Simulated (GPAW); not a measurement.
Na2S (Fm-3m), treated twice.

The database entry behind the starting cell differs from later determinations by our own check (about 0.15 % long), so it need not match the best structure at ambient conditions.

```cif
data_structure
_symmetry_space_group_name_H-M 'P 1'
_symmetry_Int_Tables_number 1
_cell_length_a 4.6294
_cell_length_b 4.6294
_cell_length_c 4.6294
_cell_angle_alpha 60.000
_cell_angle_beta 60.000
_cell_angle_gamma 60.000
_cell_volume 70.16
loop_
_atom_site_label
_atom_site_type_symbol
_atom_site_fract_x
_atom_site_fract_y
_atom_site_fract_z
_atom_site_occupancy
Na1 Na 0.25000 0.25000 0.25000 1
Na2 Na 0.75000 0.75000 0.75000 1
S3 S 0.00000 0.00000 0.00000 1
```

The cell and positions come from the Crystallography Open Database and are kept as given unless a step says otherwise.

The first (GPAW, G0W0 on PBE, PAW, 4×4×4 mesh, 149 bands, screening to 96 eV, Godby-Needs plasmon pole) moved the gap on the mesh from 2.49 eV to 4.07 eV.

**Question.** What gap does the second give (GPAW, one-shot PBE0 on PBE, PAW, 4×4×4 mesh, static)?

4.12 eV, that is +0.05 eV from the first. A hybrid holds a fixed share of exchange, and no screening is computed.

Measured cost of this study's runs, whether or not they are used above (GPAW, Na2S, 3 atoms, cutoff 450 eV), all on 4 MPI ranks of Arm Neoverse V2, shared host:

| run | level | k-mesh | bands | screening cutoff | frequencies | wall time |
| --- | --- | --- | --- | --- | --- | --- |
| SCF | PBE | 6×6×6 | – | – | – | 5 s |
| states at fixed density | PBE | 4×4×4 | 332 | – | – | 10 s |
| G0W0 | PBE | 4×4×4 | 149 | 96 eV | plasmon pole | 29 s |
| hybrid levels | PBE0 on PBE | 4×4×4 | – | – | – | 3.2 s |

Each time is that of one step. Some steps read the files of earlier runs, which need not all be listed here.

[Paths, hosts, dates, memory and timing lines, banners, echoed tables and standing remarks are left out of the program output.]

[Logs are printed without paths, hosts, clocks, repeated set-up lines and the standing remarks that a program may print on its own settings, such as how far it seeks lower states.]

[Runs of the session that timed out or met a known fault of the program may be left out.]

[Hosts, paths, dates, database ids (printed as entryN), source tags and the programs' standing remarks are cut or masked in the printed files.]
